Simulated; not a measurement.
# MnSb: convergence and level of theory in optics

Settings are changed, step by step, from a base run on MnSb. The cell comes from an older database entry, whose edges can differ from later determinations, mostly by under a per cent.

Calculated with an electronic-structure code; DFT, PBE, plane-wave PAW, default files, scalar-relativistic, independent-particle optical response without local fields.

The database entry behind the starting cell differs from later determinations by our own check (a about 0.5 % long), so it need not match the best structure at ambient conditions.

## 1. The structure

It takes space group P6_3/mmc (No. 194, hexagonal). The conventional cell has a = 4.150 Å, b = 4.150 Å, c = 5.780 Å, α = 90.00°, β = 90.00°, γ = 120.00°. Nearest to Sb lie 6 Mn at 2.80 Å. Nearest to Mn lie 6 Sb at 2.80 Å and 2 Mn at 2.89 Å. Farther neighbours are not listed.

As a file:

```cif
data_structure
_symmetry_space_group_name_H-M 'P 1'
_symmetry_Int_Tables_number 1
_cell_length_a 4.1500
_cell_length_b 4.1500
_cell_length_c 5.7800
_cell_angle_alpha 90.000
_cell_angle_beta 90.000
_cell_angle_gamma 120.000
_cell_volume 86.21
loop_
_atom_site_label
_atom_site_type_symbol
_atom_site_fract_x
_atom_site_fract_y
_atom_site_fract_z
_atom_site_occupancy
Sb1 Sb 0.66667 0.33333 0.75000 1
Sb2 Sb 0.33333 0.66667 0.25000 1
Mn3 Mn 0.00000 0.00000 0.50000 1
Mn4 Mn 0.00000 0.00000 0.00000 1
```

## 2. Spectrum

With the density converged, the vertical transitions are summed over the zone.

input.yaml reads:

```yaml
crystal:
  lattice:
    - [4.15, 0.0, 0.0]
    - [-2.075, 3.5940054257, 0.0]
    - [0.0, 0.0, 5.78]
  atoms:
    - { symbol: Sb, position: [0.6666666667, 0.3333333333, 0.75] }
    - { symbol: Sb, position: [0.3333333333, 0.6666666667, 0.25] }
    - { symbol: Mn, position: [0.0, 0.0, 0.5], spin: 4.0 }
    - { symbol: Mn, position: [0.0, 0.0, 0.0], spin: 4.0 }
magnetization:
  spin_polarized: true
kpoints:
  mp_grid: { grid: [8, 8, 5] }
scf:
  occupations: { method: fermi_dirac, width: 0.05 }
hamiltonian:
  xc: pbe
  pseudopotentials: { kind: paw }
output:
  optics:
    e_range: [0, 20]
    de: 0.05
    sigma: 0.1
    drude_damping: 0.05
    nscf_kmesh: { grid: [9, 9, 6] }
    bands: { spectra_wanted_up_to: 20 }
```

Started as:

```sh
$ dft run input.yaml --threads 4 --pin off --max-ram 8192MiB --backend cpu --events-out ev --progress --plain --runs-dir out
```

Numbers of over 12 decimals in the logs are rounded to 6 here.

The log of the run:

```text
[...]
Crystal: 4 atoms, lattice volume = 86.209 Å³
Basis set: ecut = 420 eV, 1657 PW (Γ)
Bands: 41, of which v1, the nominal top of the filled ones, is band 30 counted from 1 (29 counted from 0)
[...]
Space group: P63/mmc (ITA 194), of the structure as read, at distance tolerance 4.4e-5 Å
[...]
k-points: 30 of 320
[...]
SCF 1 converged in 16 iterations: F = -20766.642806 eV  dr2 = 1.03e-12
[...]
SCF converged after 16 iterations
Magnetization: 6.7658 μB (33.3829 up, 26.6171 down)
[...]
Free energy (F): -20766.642806 eV
[...]
Fermi energy:    12.054441 eV
[...]
(head of the table of spectra)
# intraband_term = drude
# n_periodic_directions = 3
# eps1_interband_at_0(xx yy zz xy xz yz) = 116.501307 116.501307 94.694627 0.000000 0.000000 0.000000
# eps1_interband_at_0_completed(xx yy zz) = 116.580687 116.580687 94.774362
# k_sum = mesh_cells
# eps2_relative_error = 0.0020
# drude_weight_relative_error = 0.0066
# eps1_interband_at_0_relative_error = 0.0249
# f_sum_interband_n_eff(xx yy zz) = 35.160500 35.160500 34.704381
# f_sum_interband_n_eff_momentum_only(xx yy zz) = 17.530848 17.530848 17.541900
# fermi_ev = 12.067666
# fermi_mp_grid = 9 9 6
# fermi_mp_shift = 0 0 0
# occupation_method = fermi_dirac
# smearing_width_ev = 5e-2
# drude_damping_ev = 5e-2
# drude_plasma_energy_squared_ev2(xx yy zz xy xz yz) = 22.373073 22.373073 27.495420 0.000000 0.000000 0.000000
# drude_plasma_energy_ev(xx yy zz) = 4.730018 4.730018 5.243608
# f_sum_intraband_n_eff(xx yy zz) = 1.398832 1.398832 1.719097
# f_sum_n_eff(xx yy zz) = 36.559332 36.559332 36.423478 of n_electrons = 60.000000
```

The job ended after 5.4 min (4 threads of Intel Xeon at 2.50GHz (Skylake/Cascade Lake), shared host; peak memory 2.5 GiB).

This step gave:

```
magnetization                                                : 6.766 μB
absolute magnetization                                       : 7.617 μB
site moments                                                 : -0.1216, -0.1216, 3.454, 3.454 μB
main peak of the optical conductivity above 1 eV, first axis : 4.240 eV
centre of weight of the strongest loss peak in the window    : 16.33 eV
Drude plasma energy, first axis                              : 4.730 eV
bands summed                                                 : 85
spectra valid up to                                          : 30.95 eV
program's estimate of the k-sum error in Im epsilon          : 0.2 %
electrons in the f-sum                                       : 36.56
```

The Im ε has structure finer than the step of the table below, so its rows give means over 0.5 eV, whole bins alone (the curve runs from 0.3 to 20 eV). Peaks (eV: height): E ∥ z 1.65: 21.4, 4.45: 14.2.

The Im ε by photon energy; means over each step:

```csv
photon energy (eV),E ∥ x or y,E ∥ z
1.0,35.2,27.8
1.5,21.0,19.0
2.0,15.8,14.1
2.5,14.4,11.8
3.0,14.6,11.9
3.5,12.6,12.0
4.0,11.3,12.9
4.5,9.55,13.5
5.0,7.22,7.48
5.5,5.33,4.75
6.0,4.28,5.11
6.5,4.34,4.86
7.0,5.79,4.29
7.5,4.38,3.32
8.0,3.62,2.77
8.5,2.92,3.05
9.0,2.35,2.51
9.5,1.99,2.14
10.0,1.63,1.82
10.5,1.44,1.55
11.0,1.23,1.44
11.5,1.06,1.25
12.0,0.917,1.05
12.5,0.842,0.930
13.0,0.725,0.830
13.5,0.608,0.778
14.0,0.579,0.727
14.5,0.578,0.623
15.0,0.536,0.609
15.5,0.507,0.497
16.0,0.447,0.460
16.5,0.409,0.421
17.0,0.396,0.407
17.5,0.345,0.396
18.0,0.312,0.358
18.5,0.322,0.301
19.0,0.321,0.260
19.5,0.305,0.230
```

## 3. Functional LDA

The cell stays as it is, so only the potential changes with the functional.

This step: DFT, LDA, plane-wave PAW, default files, scalar-relativistic, independent-particle optical response without local fields.

Changes to input.yaml since step 2:

```diff
@@ -17,3 +17,3 @@
 hamiltonian:
-  xc: pbe
+  xc: lda
   pseudopotentials: { kind: paw }
```

The log of the run:

```text
[...]
Crystal: 4 atoms, lattice volume = 86.209 Å³
Basis set: ecut = 420 eV, 1657 PW (Γ)
Bands: 41, of which v1, the nominal top of the filled ones, is band 30 counted from 1 (29 counted from 0)
[...]
k-points: 30 of 320
[...]
SCF 1 converged in 16 iterations: F = -20353.223541 eV  dr2 = 5.20e-13
[...]
SCF converged after 16 iterations
Magnetization: 6.5469 μB (33.2734 up, 26.7266 down)
[...]
Free energy (F): -20353.223541 eV
[...]
Fermi energy:    11.650768 eV
[...]
(head of the table of spectra)
# intraband_term = drude
# n_periodic_directions = 3
[...]
# eps1_interband_at_0_completed(xx yy zz) = 129.270559 129.270559 83.199459
# k_sum = mesh_cells
# eps2_relative_error = 0.0019
# drude_weight_relative_error = 0.0102
# eps1_interband_at_0_relative_error = 0.0137
# f_sum_interband_n_eff(xx yy zz) = 35.371775 35.371775 34.927201
# f_sum_interband_n_eff_momentum_only(xx yy zz) = 17.667208 17.667208 17.678204
# fermi_ev = 11.662104
# fermi_mp_grid = 9 9 6
# fermi_mp_shift = 0 0 0
# occupation_method = fermi_dirac
# smearing_width_ev = 5e-2
# drude_damping_ev = 5e-2
[...]
# drude_plasma_energy_ev(xx yy zz) = 4.651934 4.651934 5.147915
# f_sum_intraband_n_eff(xx yy zz) = 1.353029 1.353029 1.656925
# f_sum_n_eff(xx yy zz) = 36.724804 36.724804 36.584126 of n_electrons = 60.000000
```

Wall time 5.5 min (4 threads); peak memory 2.5 GiB; 21 min of CPU time.

This step gave:

```
magnetization                                                : 6.547 μB
absolute magnetization                                       : 7.238 μB
site moments                                                 : -0.1038, -0.1038, 3.309, 3.309 μB
main peak of the optical conductivity above 1 eV, first axis : 3.875 eV
centre of weight of the strongest loss peak in the window    : 16.32 eV
Drude plasma energy, first axis                              : 4.652 eV
spectra valid up to                                          : 30.94 eV
program's estimate of the k-sum error in Im epsilon          : 0.19 %
electrons in the f-sum                                       : 36.72
```

The runs together, line E ∥ x or y. The Im ε, E ∥ x or y by photon energy; read off at these points:

```csv
photon energy (eV),base run,functional LDA
1,36.4,36.0
2,15.3,16.2
3,15.0,15.8
4,11.6,12.1
5,7.22,6.85
6,4.25,4.04
7,6.04,6.23
8,3.67,3.55
9,2.34,2.34
10,1.58,1.68
11,1.23,1.21
12,0.911,0.914
13,0.721,0.712
14,0.580,0.594
15,0.532,0.533
16,0.444,0.456
17,0.398,0.397
18,0.309,0.317
19,0.321,0.322
20,0.273,0.268
```

The conductivity's main peak above 1 eV goes from 4.24 to 3.88 eV, the Drude plasma energy along the first axis goes from 4.73 to 4.65 eV and the centre of weight of the strongest loss peak stays at 16.3 eV, at about the same cost.

## 4. Functional r2SCAN

Against step 2, at the same geometry, the functional and the cutoff change.

One rung up from the GGA: a meta-GGA.

This step: DFT, r2SCAN, plane-wave PAW, default files, scalar-relativistic, independent-particle optical response without local fields.

Changes to input.yaml since step 3:

```diff
@@ -17,3 +17,3 @@
 hamiltonian:
-  xc: lda
+  xc: r2scan
   pseudopotentials: { kind: paw }
```

Total energies of two functionals don't compare. The cutoff isn't typed and follows the default for these files.

The log of the run:

```text
[...]
Crystal: 4 atoms, lattice volume = 86.209 Å³
Basis set: ecut = 500 eV, 2175 PW (Γ), exchange–correlation on 128×128×180 points (64 copies of the dense FFT grid, shifted against one another)
Bands: 41, of which v1, the nominal top of the filled ones, is band 30 counted from 1 (29 counted from 0)
[...]
k-points: 30 of 320
[...]
SCF 1 converged in 23 iterations: F = -20807.198797 eV  dr2 = 1.48e-12
[...]
SCF converged after 23 iterations
Magnetization: 7.3775 μB (33.6888 up, 26.3112 down)
[...]
Free energy (F): -20807.198797 eV
[...]
Fermi energy:    12.194650 eV
[...]
(head of the table of spectra)
# intraband_term = drude
# n_periodic_directions = 3
[...]
# eps1_interband_at_0_completed(xx yy zz) = 122.838587 122.838587 143.595905
# k_sum = mesh_cells
# eps2_relative_error = 0.0014
# drude_weight_relative_error = 0.0027
# eps1_interband_at_0_relative_error = 0.0048
# f_sum_interband_n_eff(xx yy zz) = 37.237839 37.237839 36.874483
# f_sum_interband_n_eff_momentum_only(xx yy zz) = 16.601101 16.601101 16.607784
# fermi_ev = 12.180572
# fermi_mp_grid = 9 9 6
# fermi_mp_shift = 0 0 0
# occupation_method = fermi_dirac
# smearing_width_ev = 5e-2
# drude_damping_ev = 5e-2
[...]
# drude_plasma_energy_ev(xx yy zz) = 4.866995 4.866995 5.216266
# f_sum_intraband_n_eff(xx yy zz) = 1.481023 1.481023 1.701216
# f_sum_n_eff(xx yy zz) = 38.718862 38.718862 38.575700 of n_electrons = 60.000000
```

Wall time 14 min (4 threads); peak memory 3.1 GiB.

Read-outs, printed or worked out from the files:

```
magnetization                                                : 7.378 μB
absolute magnetization                                       : 8.600 μB
site moments                                                 : -0.1719, -0.1719, 3.860, 3.860 μB
main peak of the optical conductivity above 1 eV, first axis : 5.049 eV
centre of weight of the strongest loss peak in the window    : 16.69 eV
Drude plasma energy, first axis                              : 4.867 eV
bands summed                                                 : 86
spectra valid up to                                          : 32.33 eV
program's estimate of the k-sum error in Im epsilon          : 0.14 %
electrons in the f-sum                                       : 38.72
```

The Im ε, E ∥ x or y has structure finer than the step of the table below, so its rows give means over 1 eV, whole bins alone (the curve runs from 0.3 to 20 eV). Peaks (eV: height): functional r2SCAN 3.7: 10.6.

The runs together, line E ∥ x or y. Im ε, E ∥ x or y against photon energy; means over each step:

```csv
photon energy (eV),base run,functional r2SCAN
1,37.6,37.6
2,16.4,14.9
3,14.2,10.2
4,11.3,9.82
5,7.16,9.06
6,4.37,5.67
7,5.24,4.09
8,3.59,4.36
9,2.37,3.00
10,1.66,1.97
11,1.23,1.41
12,0.929,1.08
13,0.725,0.807
14,0.582,0.628
15,0.542,0.502
16,0.451,0.473
17,0.389,0.407
18,0.318,0.358
19,0.321,0.303
```

The conductivity's main peak above 1 eV goes from 4.24 to 5.05 eV, the Drude plasma energy along the first axis goes from 4.73 to 4.87 eV and the centre of weight of the strongest loss peak goes from 16.3 to 16.7 eV, at 2.7 times the base run's time.

## 5. Spin-orbit coupling

Does spin-orbit coupling matter here? It needs spinor wave functions, so it costs several times more.

This step: DFT, PBE, plane-wave PAW, default files, with spin-orbit coupling, independent-particle optical response without local fields.

input.yaml, the sections that differ from step 4:

```yaml
crystal:
  lattice:
    - [4.15, 0.0, 0.0]
    - [-2.075, 3.5940054257, 0.0]
    - [0.0, 0.0, 5.78]
  atoms:
    - { symbol: Sb, position: [0.6666666667, 0.3333333333, 0.75] }
    - { symbol: Sb, position: [0.3333333333, 0.6666666667, 0.25] }
    - { symbol: Mn, position: [0.0, 0.0, 0.5], spin: 4.0, spin_axis: [0.0, 0.0, 1.0] }
    - { symbol: Mn, position: [0.0, 0.0, 0.0], spin: 4.0, spin_axis: [0.0, 0.0, 1.0] }
magnetization:
  noncollinear: true
  spin_orbit: true
hamiltonian:
  xc: pbe
  pseudopotentials: { kind: paw_fr }
# kpoints, scf, output: as in step 4
```

The log of the run:

```text
Warning: scf.convergence.dr2_threshold = 1e-7 eV is looser than 1e-11 eV, the default for `output.optics` on PAW and all-electron files: empty levels that such a close leaves unsettled move lines of the spectra; set scf.convergence.dr2_threshold to the tightest value that every SCF of the run reaches
Engine: dft, x86_64-unknown-linux-gnu
Pseudopotentials: kind: paw_fr
Pseudopotential: Sb, paw_fr, valence charge 15, recommended cutoff 420 eV (normal), Sb.paw#standard-fr
Pseudopotential: Mn, paw_fr, valence charge 15, recommended cutoff 420 eV (normal), Mn.paw#standard-fr
Functional definition: PBE
  parameter kappa = 0.804
  parameter beta = 0.066725
  exchange = pbe_x(kappa = kappa, mu = beta*pi^2/3)
  correlation = pbe_c(beta = beta)
Crystal: 4 atoms, lattice volume = 86.209 Å³
Basis set: ecut = 420 eV, 1657 PW (Γ)
Bands: 72, of which v1, the nominal top of the filled ones, is band 60 counted from 1 (59 counted from 0)
Symmetry: 12 space group operations + 12 with time reversal
Magnetic group: BNS 194.270 (UNI 1500), of the structure as read, at distance tolerance 4.4e-5 Å
k-points: 30 of 320 (time reversal used)
Projection manifold: j_resolved (fully-relativistic pseudo-atomic orbitals)
Non-local potential: Sb, projectors of the file, l = 0: 2, l = 1: 4, l = 2: 4, l = 3: 4
Non-local potential: Mn, projectors of the file, l = 0: 3, l = 1: 4, l = 2: 6, l = 3: 2
PAW form: soft (Blöchl's): semilocal exchange-correlation on the pseudo side does not see the compensation charge
PAW one-centre angular grid: Sb, 590 points (default); XC on 96 Gauss nodes
PAW one-centre angular grid: Mn, 590 points (default); XC on 64 Gauss nodes
Initial density: superposition of atomic densities (chi_scale 0.1, normalization cell)
Starting moments: Σ|m| = 8 μB on 2 of 4 sites
Initial wavefunctions: pseudopotential atomic-orbital guess
Functional: x = pbe(κ = 0.804, μ = 0.219515), c = pbe(β = 0.066725)
SCF iter   1: F=—  HF=-20771.861759 eV  |F-HF|=—  |Δ(HF+E_count)|=         —  Δρ=7.38e-2  dr2=6.21e0  dr2_m=7.32e-1  ethr=3.10e-3  |M|=6.35e0 ∫|m|=7.02e0 μB  |m|>n=0.0e0 m-floor=0.0e0 τ_xc=6.0e-15 mc-row=0.0e0  β_m=0.30  ⟨swp⟩=8.9  Hψ=10692  notcnv=0  defer=3
preconditioner: auto → Kerker (q_TF=auto, 2.568 Å⁻¹)  [metal: Δε(μ)=0.015 eV  Ē_g=5.128 eV  σ=0.050 eV  W_gap=0.07  n_scr=22 (ndim 8)  ℏωp=19.6 eV  f_vac=0.000  D(μ)=3.17/eV (n_scr^D=22)]
spin=Noncollinear: Kerker preconditioning applied to the charge; magnetization (m_x, m_y, m_z) channels mix plain (no charge-response kernel on spin).
SCF iter   2: F=—  HF=-20771.555262 eV  |F-HF|=—  |Δ(HF+E_count)|=   3.06e-1  Δρ=3.85e-2  dr2=4.67e-1  dr2_m=2.93e-1  ethr=3.10e-3  |M|=6.71e0 ∫|m|=7.36e0 μB  |m|>n=0.0e0 m-floor=0.0e0 τ_xc=2.5e-3 mc-row=0.0e0  β_m=0.30  ⟨swp⟩=3.0  Hψ=3582  notcnv=0  defer=28
SCF iter   3: F=—  HF=-20771.661656 eV  |F-HF|=—  |Δ(HF+E_count)|=   1.06e-1  Δρ=2.73e-2  dr2=3.27e-1  dr2_m=1.47e-1  ethr=7.79e-4  |M|=6.69e0 ∫|m|=7.39e0 μB  |m|>n=0.0e0 m-floor=0.0e0 τ_xc=4.4e-3 mc-row=0.0e0  β_m=1.00  ⟨swp⟩=2.1  Hψ=2696  notcnv=0  defer=36
SCF iter   4: F=—  HF=-20771.794479 eV  |F-HF|=—  |Δ(HF+E_count)|=   1.33e-1  Δρ=9.82e-3  dr2=3.65e-2  dr2_m=1.91e-2  ethr=5.46e-4  |M|=6.83e0 ∫|m|=7.64e0 μB  |m|>n=0.0e0 m-floor=0.0e0 τ_xc=5.9e-3 mc-row=0.0e0  β_m=1.00  ⟨swp⟩=3.1  Hψ=4465  notcnv=0  defer=36
SCF iter   5: F=—  HF=-20771.769217 eV  |F-HF|=—  |Δ(HF+E_count)|=   2.53e-2  Δρ=3.86e-3  dr2=1.79e-2  dr2_m=1.42e-4  ethr=6.08e-5  |M|=6.84e0 ∫|m|=7.68e0 μB  |m|>n=0.0e0 m-floor=0.0e0 τ_xc=7.7e-3 mc-row=0.0e0  β_m=1.00  ⟨swp⟩=2.7  Hψ=4164  notcnv=0  defer=40
SCF iter   6: F=—  HF=-20771.772073 eV  |F-HF|=—  |Δ(HF+E_count)|=   2.86e-3  Δρ=3.25e-3  dr2=9.02e-3  dr2_m=4.70e-4  ethr=2.99e-5  |M|=6.80e0 ∫|m|=7.65e0 μB  |m|>n=0.0e0 m-floor=0.0e0 τ_xc=8.8e-3 mc-row=0.0e0  β_m=0.30  ⟨swp⟩=2.0  Hψ=3760  notcnv=0  defer=40
Mixer restart at iter 6: flushing history
spin-set hold released at iteration 6 (site moments contracting): the magnetisation degrees of freedom join the quasi-Newton model from the next iteration; the mixer history was flushed
SCF iter   7: F=—  HF=-20771.773284 eV  |F-HF|=—  |Δ(HF+E_count)|=   1.21e-3  Δρ=1.64e-3  dr2=1.40e-3  dr2_m=5.45e-4  ethr=1.50e-5  |M|=6.80e0 ∫|m|=7.65e0 μB  |m|>n=0.0e0 m-floor=0.0e0 τ_xc=9.7e-3 mc-row=0.0e0  β_m=0.59  ⟨swp⟩=2.0  Hψ=2862  notcnv=0  defer=41
SCF iter   8: F=—  HF=-20771.776843 eV  |F-HF|=—  |Δ(HF+E_count)|=   3.56e-3  Δρ=3.30e-3  dr2=9.32e-3  dr2_m=2.56e-4  ethr=2.33e-6  |M|=6.77e0 ∫|m|=7.62e0 μB  |m|>n=0.0e0 m-floor=0.0e0 τ_xc=1.2e-2 mc-row=0.0e0  β_m=0.51  ⟨swp⟩=2.0  Hψ=4235  notcnv=0  defer=41
SCF iter   9: F=—  HF=-20771.775775 eV  |F-HF|=—  |Δ(HF+E_count)|=   1.07e-3  Δρ=9.79e-4  dr2=1.34e-4  dr2_m=1.91e-4  ethr=2.33e-6  |M|=6.78e0 ∫|m|=7.62e0 μB  |m|>n=0.0e0 m-floor=0.0e0 τ_xc=1.3e-2 mc-row=0.0e0  β_m=0.75  ⟨swp⟩=2.2  Hψ=4146  notcnv=0  defer=41
SCF iter  10: F=—  HF=-20771.775854 eV  |F-HF|=—  |Δ(HF+E_count)|=   7.84e-5  Δρ=1.78e-4  dr2=2.94e-5  dr2_m=4.68e-6  ethr=2.24e-7  |M|=6.77e0 ∫|m|=7.61e0 μB  |m|>n=0.0e0 m-floor=0.0e0 τ_xc=1.4e-2 mc-row=0.0e0  β_m=0.84  ⟨swp⟩=2.0  Hψ=2839  notcnv=0  defer=41
SCF iter  11: F=—  HF=-20771.775856 eV  |F-HF|=—  |Δ(HF+E_count)|=   2.63e-6  Δρ=5.62e-5  dr2=5.79e-6  dr2_m=3.86e-8  ethr=4.90e-8  |M|=6.77e0 ∫|m|=7.61e0 μB  |m|>n=0.0e0 m-floor=0.0e0 τ_xc=1.5e-2 mc-row=0.0e0  β_m=0.92  ⟨swp⟩=2.0  Hψ=2839  notcnv=0  defer=41
SCF iter  12: F=—  HF=-20771.775858 eV  |F-HF|=—  |Δ(HF+E_count)|=   1.99e-6  Δρ=5.03e-5  dr2=2.41e-6  dr2_m=1.26e-7  ethr=9.65e-9  |M|=6.77e0 ∫|m|=7.61e0 μB  |m|>n=0.0e0 m-floor=0.0e0 τ_xc=1.5e-2 mc-row=0.0e0  β_m=0.96  ⟨swp⟩=2.0  Hψ=2809  notcnv=0  defer=41
SCF iter  13: F=—  HF=-20771.775858 eV  |F-HF|=—  |Δ(HF+E_count)|=   2.07e-8  Δρ=2.49e-5  dr2=5.41e-7  dr2_m=5.58e-9  ethr=4.02e-9  |M|=6.77e0 ∫|m|=7.61e0 μB  |m|>n=0.0e0 m-floor=0.0e0 τ_xc=1.5e-2 mc-row=0.0e0  β_m=0.98  ⟨swp⟩=2.0  Hψ=2718  notcnv=0  defer=41
SCF iter  14: F=-20771.775858 eV  HF=-20771.775858 eV  |F-HF|=5.79e-8  |Δ(HF+E_count)|=   4.22e-8  Δρ=8.25e-6  dr2=6.48e-8  dr2_m=3.36e-10  ethr=1.67e-10  |M|=6.77e0 ∫|m|=7.61e0 μB  |m|>n=0.0e0 m-floor=0.0e0 τ_xc=1.5e-2 mc-row=0.0e0  ⟨swp⟩=7.8  Hψ=6382  notcnv=0
SCF 1 converged in 14 iterations: F = -20771.775858 eV  dr2 = 6.48e-8
[...]
NSCF: frozen V_eff on 48 k-points
```

Elapsed: 51 min, on 4 threads; peak memory 4.4 GiB.

The column dr2 measures how far the density is from self-consistency, as an energy; F and HF (Harris–Foulkes) agree once it is small.

The run was cut off at the time limit after its SCF cycle had converged; no result of it is taken.

## 6. Cost and result

Missteps, static runs and runs along another axis are left out of this table.

Times are for 4 threads of Intel Xeon at 2.50GHz (Skylake/Cascade Lake), shared host. The runs compared:

```csv
no.,run,"main peak of the optical conductivity above 1 eV, first axis (eV)","Drude plasma energy, first axis (eV)",centre of weight of the strongest loss peak in the window (eV),time,memory (GiB)
1,spectrum,4.240,4.730,16.33,5.4 min,2.5
2,functional LDA,3.875,4.652,16.32,5.5 min,2.5
3,functional r2SCAN,5.049,4.867,16.69,14 min,3.1
```

## 7. Summary of results

| Property | Result |
| --- | --- |
| main peak of the optical conductivity above 1 eV, first axis | 4.24 eV |
| Drude plasma energy, first axis | 4.73 eV |
| centre of weight of the strongest loss peak in the window, first axis | 16.3 eV |

**Reading.** The Drude plasma energy along the first axis moves most in “functional r2SCAN” (+3 %) and “functional LDA” (-2 %). Along x the bare Drude plasma energy is 4.7 eV; Re ε first rises through zero at 2.37 eV, far lower, because interband transitions screen the carriers. Im ε is 15 there, so the loss peak at that energy is weak. In the base run ε includes the program's bounded estimate of what the bands above those summed add. The carriers' damping of 0.05 eV is typed, not computed; at 0.8 eV the carriers give 5 % of Im ε along the first axis; the rest comes from the sum over bands, which at low energy also holds close bands and the noise of the mesh. Spin-orbit coupling is left out of the base run although heavy atoms are present. The magnetic state comes from one start and need not be the lowest. The Fermi-Dirac width of 0.05 eV acts as an electron temperature of 580 K in the carriers' term. Besides steps told in other documents, this task had 1 step that ran out of time; those not told in a step above aren't shown.

[Logs are printed without paths, hosts, clocks, repeated set-up lines and the standing remarks that a program may print on its own settings, such as how far it seeks lower states.]

[Hosts, paths, dates, database ids (printed as entryN), source tags and the programs' standing remarks are cut or masked in the printed files.]
